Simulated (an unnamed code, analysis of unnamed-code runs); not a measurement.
# monolayer AlClO with V_Al-H2

Question: what does V_Al-H2 cost in monolayer AlClO, which spin state does it take, and where do its states lie against the vacuum level? Model: a cell of 96 host atoms with 1 Al taken out and 2 H put in, with vacuum above and below.

Method: plane-wave PAW DFT, PBEsol; supercells relaxed in a periodic cell with vacuum, the primitive cell and the final single points with the Coulomb interaction cut along the normal, in the unnamed code.

This is a report of a sequence of runs, with most program output left out.

## Step 1: The starting structure

The cell holds 97 atoms: 31 Al, 32 Cl, 32 O and 2 H. Its edges and angles: a = 14.550 Å, b = 12.555 Å, c = 37.000 Å, α = 90.0°, β = 90.0°, γ = 90.0°. It derives from AlClO (AlClO monolayer (from Pmmn)), repeated 4×4×1. Vacuum lies along c. Nearest the centre at fractional (0.500, 0.500, 0.515): H97 at 0.82 Å, H96 at 0.82 Å, O65 at 1.82 Å, O60 at 1.82 Å, O64 at 1.82 Å, O41 at 1.82 Å, Cl39 at 2.51 Å, Cl33 at 2.51 Å.

The cell's shortest repeat is 12.6 Å.

## Step 2: The perfect sheet

One layer is cut from the bulk crystal and relaxed, atoms and in-plane cell, with the Coulomb interaction cut along the normal so that the layer doesn't feel its images.

cell/input.yaml reads:

```yaml
crystal:
  lattice:
    - [3.62, 0.0, 0.0]
    - [0.0, 3.61, 0.0]
    - [0.0, 0.0, 28.602]
  atoms:
    - { symbol: Al, position: [0.0, 0.0, 0.5187714] }
    - { symbol: Al, position: [0.5, 0.5, 0.4812286] }
    - { symbol: Cl, position: [1.0, 0.5, 0.5804489] }
    - { symbol: Cl, position: [0.5, 0.0, 0.4195511] }
    - { symbol: O, position: [0.5, 0.0, 0.5160898] }
    - { symbol: O, position: [0.0, 0.5, 0.4839102] }
  periodic: [true, true, false]
basis:
  ecutwfc: 420
  xc_grid: 2
hamiltonian:
  xc: pbesol
kpoints:
  mp_grid: { grid: [9, 9, 1] }
scf:
  occupations: { method: fermi_dirac, width: 0.02 }
  max_iter: 60
relax:
  f_tol: 0.005
  max_steps: 60
  cell: {}
output:
  forces: true
checkpoint:
  write: "../cell.run"
  compress: false
  write_wavefunctions: false
  write_every: 100000
```

Run with:

```
dft run input.yaml --threads 4 --pin off --max-ram 10362MiB --backend cpu --events-out ev --progress --plain --runs-dir out
```

Elapsed: 39 s, on 4 threads of Arm Neoverse V1, shared host; peak memory 0.77 GiB; 2.5 min of CPU time.

The in-plane vectors went from 3.620 and 3.610 Å, as in the bulk, to 3.637 and 3.139 Å; the layer is 5.00 Å thick between its outer atoms.

## Step 3: Does the sheet stay flat and symmetric?

The defect-free supercell is relaxed from atoms displaced by 0.08 Å at random. A buckling or a charge-density wave of the sheet itself would otherwise be counted to the defect.

pristine.relax/input.yaml reads:

```yaml
crystal:
  lattice:
    - [14.5496407313, 0.0, 0.0]
    - [0.0, 12.5550174961, 0.0]
    - [0.0, 0.0, 17.0]
  atoms:
    - { symbol: Al, position: [0.0, 0.0, 0.548425525] }
    - { symbol: Al, position: [0.125, 0.125, 0.451574475] }
    - { symbol: Cl, position: [0.25, 0.125, 0.6470761808] }
    - { symbol: Cl, position: [0.125, 0.0, 0.3529238192] }
[... 86 atom lines left out ...]
    - { symbol: Al, position: [0.75, 0.75, 0.548425525] }
    - { symbol: Al, position: [0.875, 0.875, 0.451574475] }
    - { symbol: Cl, position: [1.0, 0.875, 0.6470761808] }
    - { symbol: Cl, position: [0.875, 0.75, 0.3529238192] }
    - { symbol: O, position: [0.875, 0.75, 0.5227944836] }
    - { symbol: O, position: [0.75, 0.875, 0.4772055164] }
basis:
  ecutwfc: 420
  xc_grid: 2
hamiltonian:
  xc: pbesol
kpoints:
  mp_grid: { grid: [1, 1, 1] }
scf:
  occupations: { method: fermi_dirac, width: 0.01 }
  max_iter: 60
output:
  forces: true
relax:
  f_tol: 0.015
  max_steps: 100
  random_displacement: { amplitude: 0.08, seed: 9920 }
```

Wall time 92 s (4 threads); peak memory 3.2 GiB; 6 min of CPU time.

At the zone centre alone the symmetric supercell lies within 4 meV an atom of the primitive cell's dense mesh.

It returns to the energy of the symmetric cell, so the symmetric sheet is kept as the host.

## Step 4: Band edges against the vacuum level

With the interaction cut along the normal, the potential far from the sheet is the zero of energy, so band edges and defect states of different cells share one scale, as long as a cell has no dipole along the normal.

host/input.yaml reads:

```yaml
crystal:
  lattice:
    - [3.6374101828, 0.0, 0.0]
    - [0.0, 3.138754374, 0.0]
    - [0.0, 0.0, 37.0]
  atoms:
    - { symbol: Al, position: [0.0, 0.0, 0.5222495656] }
    - { symbol: Al, position: [0.5, 0.5, 0.4777504344] }
    - { symbol: Cl, position: [1.0, 0.5, 0.5675755425] }
    - { symbol: Cl, position: [0.5, 0.0, 0.4324244575] }
    - { symbol: O, position: [0.5, 0.0, 0.5104731411] }
    - { symbol: O, position: [0.0, 0.5, 0.4895268589] }
  periodic: [true, true, false]
basis:
  ecutwfc: 420
  xc_grid: 2
hamiltonian:
  xc: pbesol
kpoints:
  mp_grid: { grid: [4, 4, 1] }
  band_path: { path: [VBM, CBM], npoints: 1 }
scf:
  occupations: { method: fixed }
  max_iter: 60
output:
  forces: true
  eigenvalues: true
  write_potential: true
  volumetric_format: npy
```

Run time: 7.3 s. Hardware: 4 threads; peak memory 0.69 GiB; 27 s of CPU time.

The band edges were searched for over the zone, on the density of this mesh. The valence top lies 7.84 eV and the conduction bottom 1.95 eV below the vacuum level: a gap of 5.89 eV.

## Step 5: Relaxing the neutral defect

Atoms start from random displacements, so no symmetry is imposed. The relaxation runs in a plain periodic cell, 19 Å high against 37 Å with the cut-off, with 14 Å between the perfect sheet and its image; that is cheaper, but a defect with a dipole feels the field of its images there. The electron count is odd, and the moment is held at 1 μB.

q0_M1.relax/input.yaml reads:

```yaml
crystal:
  lattice:
    - [14.54964073, 0.0, 0.0]
    - [0.0, 12.5550175, 0.0]
    - [0.0, 0.0, 19.0]
  atoms:
    - { symbol: Al, position: [0.0, 0.0, 0.5433281] }
    - { symbol: Al, position: [0.125, 0.125, 0.4566719] }
[... 6 atom lines left out ...]
    - { symbol: Cl, position: [0.25, 0.375, 0.63159448] }
[... 5 atom lines left out ...]
    - { symbol: Cl, position: [0.25, 0.625, 0.63159448] }
[... 10 atom lines left out ...]
    - { symbol: Al, position: [0.375, 0.125, 0.4566719] }
    - { symbol: Cl, position: [0.5, 0.125, 0.63159448] }
[... 3 atom lines left out ...]
    - { symbol: Al, position: [0.25, 0.25, 0.5433281] }
    - { symbol: Al, position: [0.375, 0.375, 0.4566719] }
    - { symbol: Cl, position: [0.5, 0.375, 0.63159448] }
    - { symbol: Cl, position: [0.375, 0.25, 0.36840552] }
    - { symbol: O, position: [0.375, 0.25, 0.52039506] }
    - { symbol: O, position: [0.25, 0.375, 0.47960494] }
    - { symbol: Al, position: [0.25, 0.5, 0.5433281] }
    - { symbol: Al, position: [0.375, 0.625, 0.4566719] }
    - { symbol: Cl, position: [0.5, 0.625, 0.63159448] }
    - { symbol: Cl, position: [0.375, 0.5, 0.36840552] }
    - { symbol: O, position: [0.375, 0.5, 0.52039506] }
    - { symbol: O, position: [0.25, 0.625, 0.47960494] }
    - { symbol: Al, position: [0.25, 0.75, 0.5433281] }
[... 1 atom line left out ...]
    - { symbol: Cl, position: [0.5, 0.875, 0.63159448] }
    - { symbol: Cl, position: [0.375, 0.75, 0.36840552] }
    - { symbol: O, position: [0.375, 0.75, 0.52039506] }
[... 2 atom lines left out ...]
    - { symbol: Al, position: [0.625, 0.125, 0.4566719] }
[... 3 atom lines left out ...]
    - { symbol: O, position: [0.5, 0.125, 0.47960494] }
    - { symbol: Al, position: [0.5, 0.25, 0.5433281] }
    - { symbol: Al, position: [0.625, 0.375, 0.4566719] }
    - { symbol: Cl, position: [0.75, 0.375, 0.63159448] }
    - { symbol: Cl, position: [0.625, 0.25, 0.36840552] }
    - { symbol: O, position: [0.625, 0.25, 0.52039506] }
    - { symbol: O, position: [0.5, 0.375, 0.47960494] }
    - { symbol: Al, position: [0.625, 0.625, 0.4566719] }
    - { symbol: Cl, position: [0.75, 0.625, 0.63159448] }
    - { symbol: Cl, position: [0.625, 0.5, 0.36840552] }
    - { symbol: O, position: [0.625, 0.5, 0.52039506] }
    - { symbol: O, position: [0.5, 0.625, 0.47960494] }
    - { symbol: Al, position: [0.5, 0.75, 0.5433281] }
    - { symbol: Al, position: [0.625, 0.875, 0.4566719] }
[... 1 atom line left out ...]
    - { symbol: Cl, position: [0.625, 0.75, 0.36840552] }
    - { symbol: O, position: [0.625, 0.75, 0.52039506] }
    - { symbol: O, position: [0.5, 0.875, 0.47960494] }
[... 6 atom lines left out ...]
    - { symbol: Al, position: [0.75, 0.25, 0.5433281] }
[... 4 atom lines left out ...]
    - { symbol: O, position: [0.75, 0.375, 0.47960494] }
    - { symbol: Al, position: [0.75, 0.5, 0.5433281] }
[... 4 atom lines left out ...]
    - { symbol: O, position: [0.75, 0.625, 0.47960494] }
    - { symbol: Al, position: [0.75, 0.75, 0.5433281] }
[... 5 atom lines left out ...]
    - { symbol: H, position: [0.443999, 0.5, 0.52644916] }
    - { symbol: H, position: [0.556001, 0.5, 0.52644916] }
basis:
  ecutwfc: 420
  xc_grid: 2
hamiltonian:
  xc: pbesol
kpoints:
  mp_grid: { grid: [1, 1, 1] }
magnetization:
  spin_polarized: true
  initial_magnetization: 1
  spin_locking: { lock_magnetization: hard }
scf:
  occupations: { method: fixed }
  max_iter: 60
output:
  forces: true
relax:
  f_tol: 0.02
  max_steps: 80
  random_displacement: { amplitude: 0.03, seed: 9870 }
```

It took 9.3 min on 4 threads; peak memory 5.4 GiB; 37 min of CPU time.

In the next tables energies count from the displaced start, and moves from the positions in the input.

Relaxation path:

```
step  energy less that of the first step (eV)  largest force component (eV/Å)
   1                                   0.0000                          1.9732
   2                                  -0.8320                          1.0235
   3                                  -1.3644                          1.4605
   4                                  -1.7209                          1.4529
   5                                  -1.8897                          0.6064
   6                                  -1.9869                          0.4181
   7                                  -1.9443                          0.3849
   8                                  -2.0059                          0.0435
   9                                  -2.0067                          0.0247
  10                                  -2.0070                          0.0089
```

Relaxation step 7 was tried and not accepted.

The atoms that moved most (Å, from the sites as typed, ahead of the random displacement, the mean shift of all atoms taken out):

```
atom      dx      dy      dz  length
 H97   0.390  -0.005   0.671   0.776
 H96  -0.389  -0.006   0.670   0.775
 O60   0.000  -0.205  -0.119   0.237
 O65   0.000   0.205  -0.116   0.236
Cl39   0.000   0.074   0.045   0.087
Cl34  -0.070  -0.024  -0.017   0.076
Cl58   0.070  -0.023  -0.017   0.076
Cl69   0.069   0.023  -0.016   0.075
```

Neighbours of the ideal centre at the end:

```
atom  distance (Å)
 H96         1.361
 H97         1.361
 O64         1.852
 O41         1.853
 O60         2.059
 O65         2.059
Cl33         2.581
Cl39         2.594
```

With the common shift of the atoms taken out, the largest displacement is 0.78 Å, and the sheet with its defect is 0.07 Å thicker than the perfect one.

## Step 6: Energies and states on the vacuum scale

Single points with the cut-off give energies without the images along the normal, and levels against the vacuum; the images in the plane remain.

The cell differs from the one that the last finished run ended in (c 19.000 → 37.000 Å).

q0_M1.point.pbesol/input.yaml reads:

```yaml
crystal:
  lattice:
    - [14.54964073, 0.0, 0.0]
    - [0.0, 12.5550175, 0.0]
    - [0.0, 0.0, 37.0]
  atoms:
    - { symbol: Al, position: [-3.293e-05, 9.39e-05, 0.52175927] }
    - { symbol: Al, position: [0.12480887, 0.12484295, 0.47706493] }
[... 38 atom lines left out ...]
    - { symbol: O, position: [0.37287822, 0.50004058, 0.51144808] }
[... 18 atom lines left out ...]
    - { symbol: O, position: [0.49995718, 0.35875076, 0.4862481] }
[... 3 atom lines left out ...]
    - { symbol: O, position: [0.62704139, 0.50005004, 0.51146506] }
    - { symbol: O, position: [0.49996274, 0.64142536, 0.48631767] }
[... 30 atom lines left out ...]
    - { symbol: H, position: [0.41723067, 0.49960628, 0.53162088] }
    - { symbol: H, position: [0.58275451, 0.49972281, 0.53166125] }
  periodic: [true, true, false]
basis:
  ecutwfc: 420
  xc_grid: 2
hamiltonian:
  xc: pbesol
kpoints:
  mp_grid: { grid: [1, 1, 1] }
magnetization:
  spin_polarized: true
  initial_magnetization: 1
  spin_locking: { lock_magnetization: hard }
scf:
  occupations: { method: fixed }
  max_iter: 60
output:
  forces: true
  eigenvalues: true
  eigenstates: { localisation: true }
  populations: true
  band_densities: [{ bands: [v1, v1] }, { bands: [c1, c1] }]
  write_density: true
  write_potential: true
  volumetric_format: npy
checkpoint:
  write: "../q0_M1.point.pbesol.run"
  compress: false
  write_wavefunctions: false
  write_every: 100000
```

Elapsed: 5.5 min, on 4 threads; peak memory 7.8 GiB; 22 min of CPU time.

With the cut-off the largest force on the relaxed structure is 0.010 eV/Å, so the structure stays at rest.

From eigenstates.tsv, first k-point; energies on the run's zero. The participation number counts the atoms that a state is spread over, of 97; bands count from 0.

```
spin  band  energy (eV)  occupation  participation  largest share on  share
down   249       -8.011        1.00           13.0              Cl34   0.12
down   250       -7.999        1.00           12.9              Cl58   0.11
down   251       -7.968        1.00            8.9               O65   0.20
down   252       -7.870        1.00           13.6               O60   0.14
down   253       -7.856        1.00           17.1              Cl39   0.07
down   254       -7.808        1.00           16.8              Cl58   0.08
down   255       -7.600        0.00            4.8              Cl39   0.29
down   256       -1.948        0.00           89.9              Cl27   0.02
down   257       -1.010        0.00           21.4              Al49   0.10
down   258       -0.987        0.00           73.5              Cl16   0.02
down   259       -0.976        0.00           27.7              Cl16   0.05
  up   250       -8.023        1.00            9.4               O60   0.19
  up   251       -8.018        1.00           12.7              Cl46   0.12
  up   252       -8.002        1.00           13.1              Cl58   0.11
  up   253       -7.881        1.00           16.7              Cl74   0.08
  up   254       -7.874        1.00           12.6               O60   0.14
  up   255       -7.810        1.00           16.9              Cl58   0.08
  up   256       -1.953        0.00           89.9              Cl27   0.02
  up   257       -1.063        0.00           15.1              Al49   0.13
  up   258       -0.990        0.00           71.1              Cl16   0.02
  up   259       -0.976        0.00           27.8              Cl16   0.05
  up   260       -0.943        0.00           25.0              Al19   0.08
```

Under PBEsol at the zone centre alone, the highest filled state is spin down, spread over 17 of 97 atoms, and the lowest empty one, 0.21 eV above it, is spin down, spread over 5 of 97 atoms.

Löwdin populations of the atoms near the centre, and their excess over far atoms of the same element, which can also hold differences between inequivalent host sites (the log counts sites from 0):

```
atom  distance from the centre (Å)  electrons  excess
 H96                          1.36      0.610       -
 H97                          1.36      0.610       -
 O64                          1.85      6.679  -0.128
 O41                          1.85      6.679  -0.128
 O60                          2.06      6.844   0.038
 O65                          2.06      6.844   0.037
Cl33                          2.58      7.181   0.002
Cl39                          2.59      7.177  -0.002
```

The largest moments in the atoms' spheres: Cl39 0.24, Cl33 0.24, Cl45 0.13, Cl27 0.12, O65 0.02, O60 0.02 μB.

[end of part 1 of 2]

[Logs are printed without paths, hosts, clocks, repeated set-up lines and the standing remarks that a program may print on its own settings, such as how far it seeks lower states.]

[Hosts, paths, dates, database ids (printed as entryN), source tags and the programs' standing remarks are cut or masked in the printed files.]

[Maps of the electrostatic potential energy from the unnamed code leave out the sawtooth potential of an applied field or a dipole correction, so their vacuum need not be flat.]
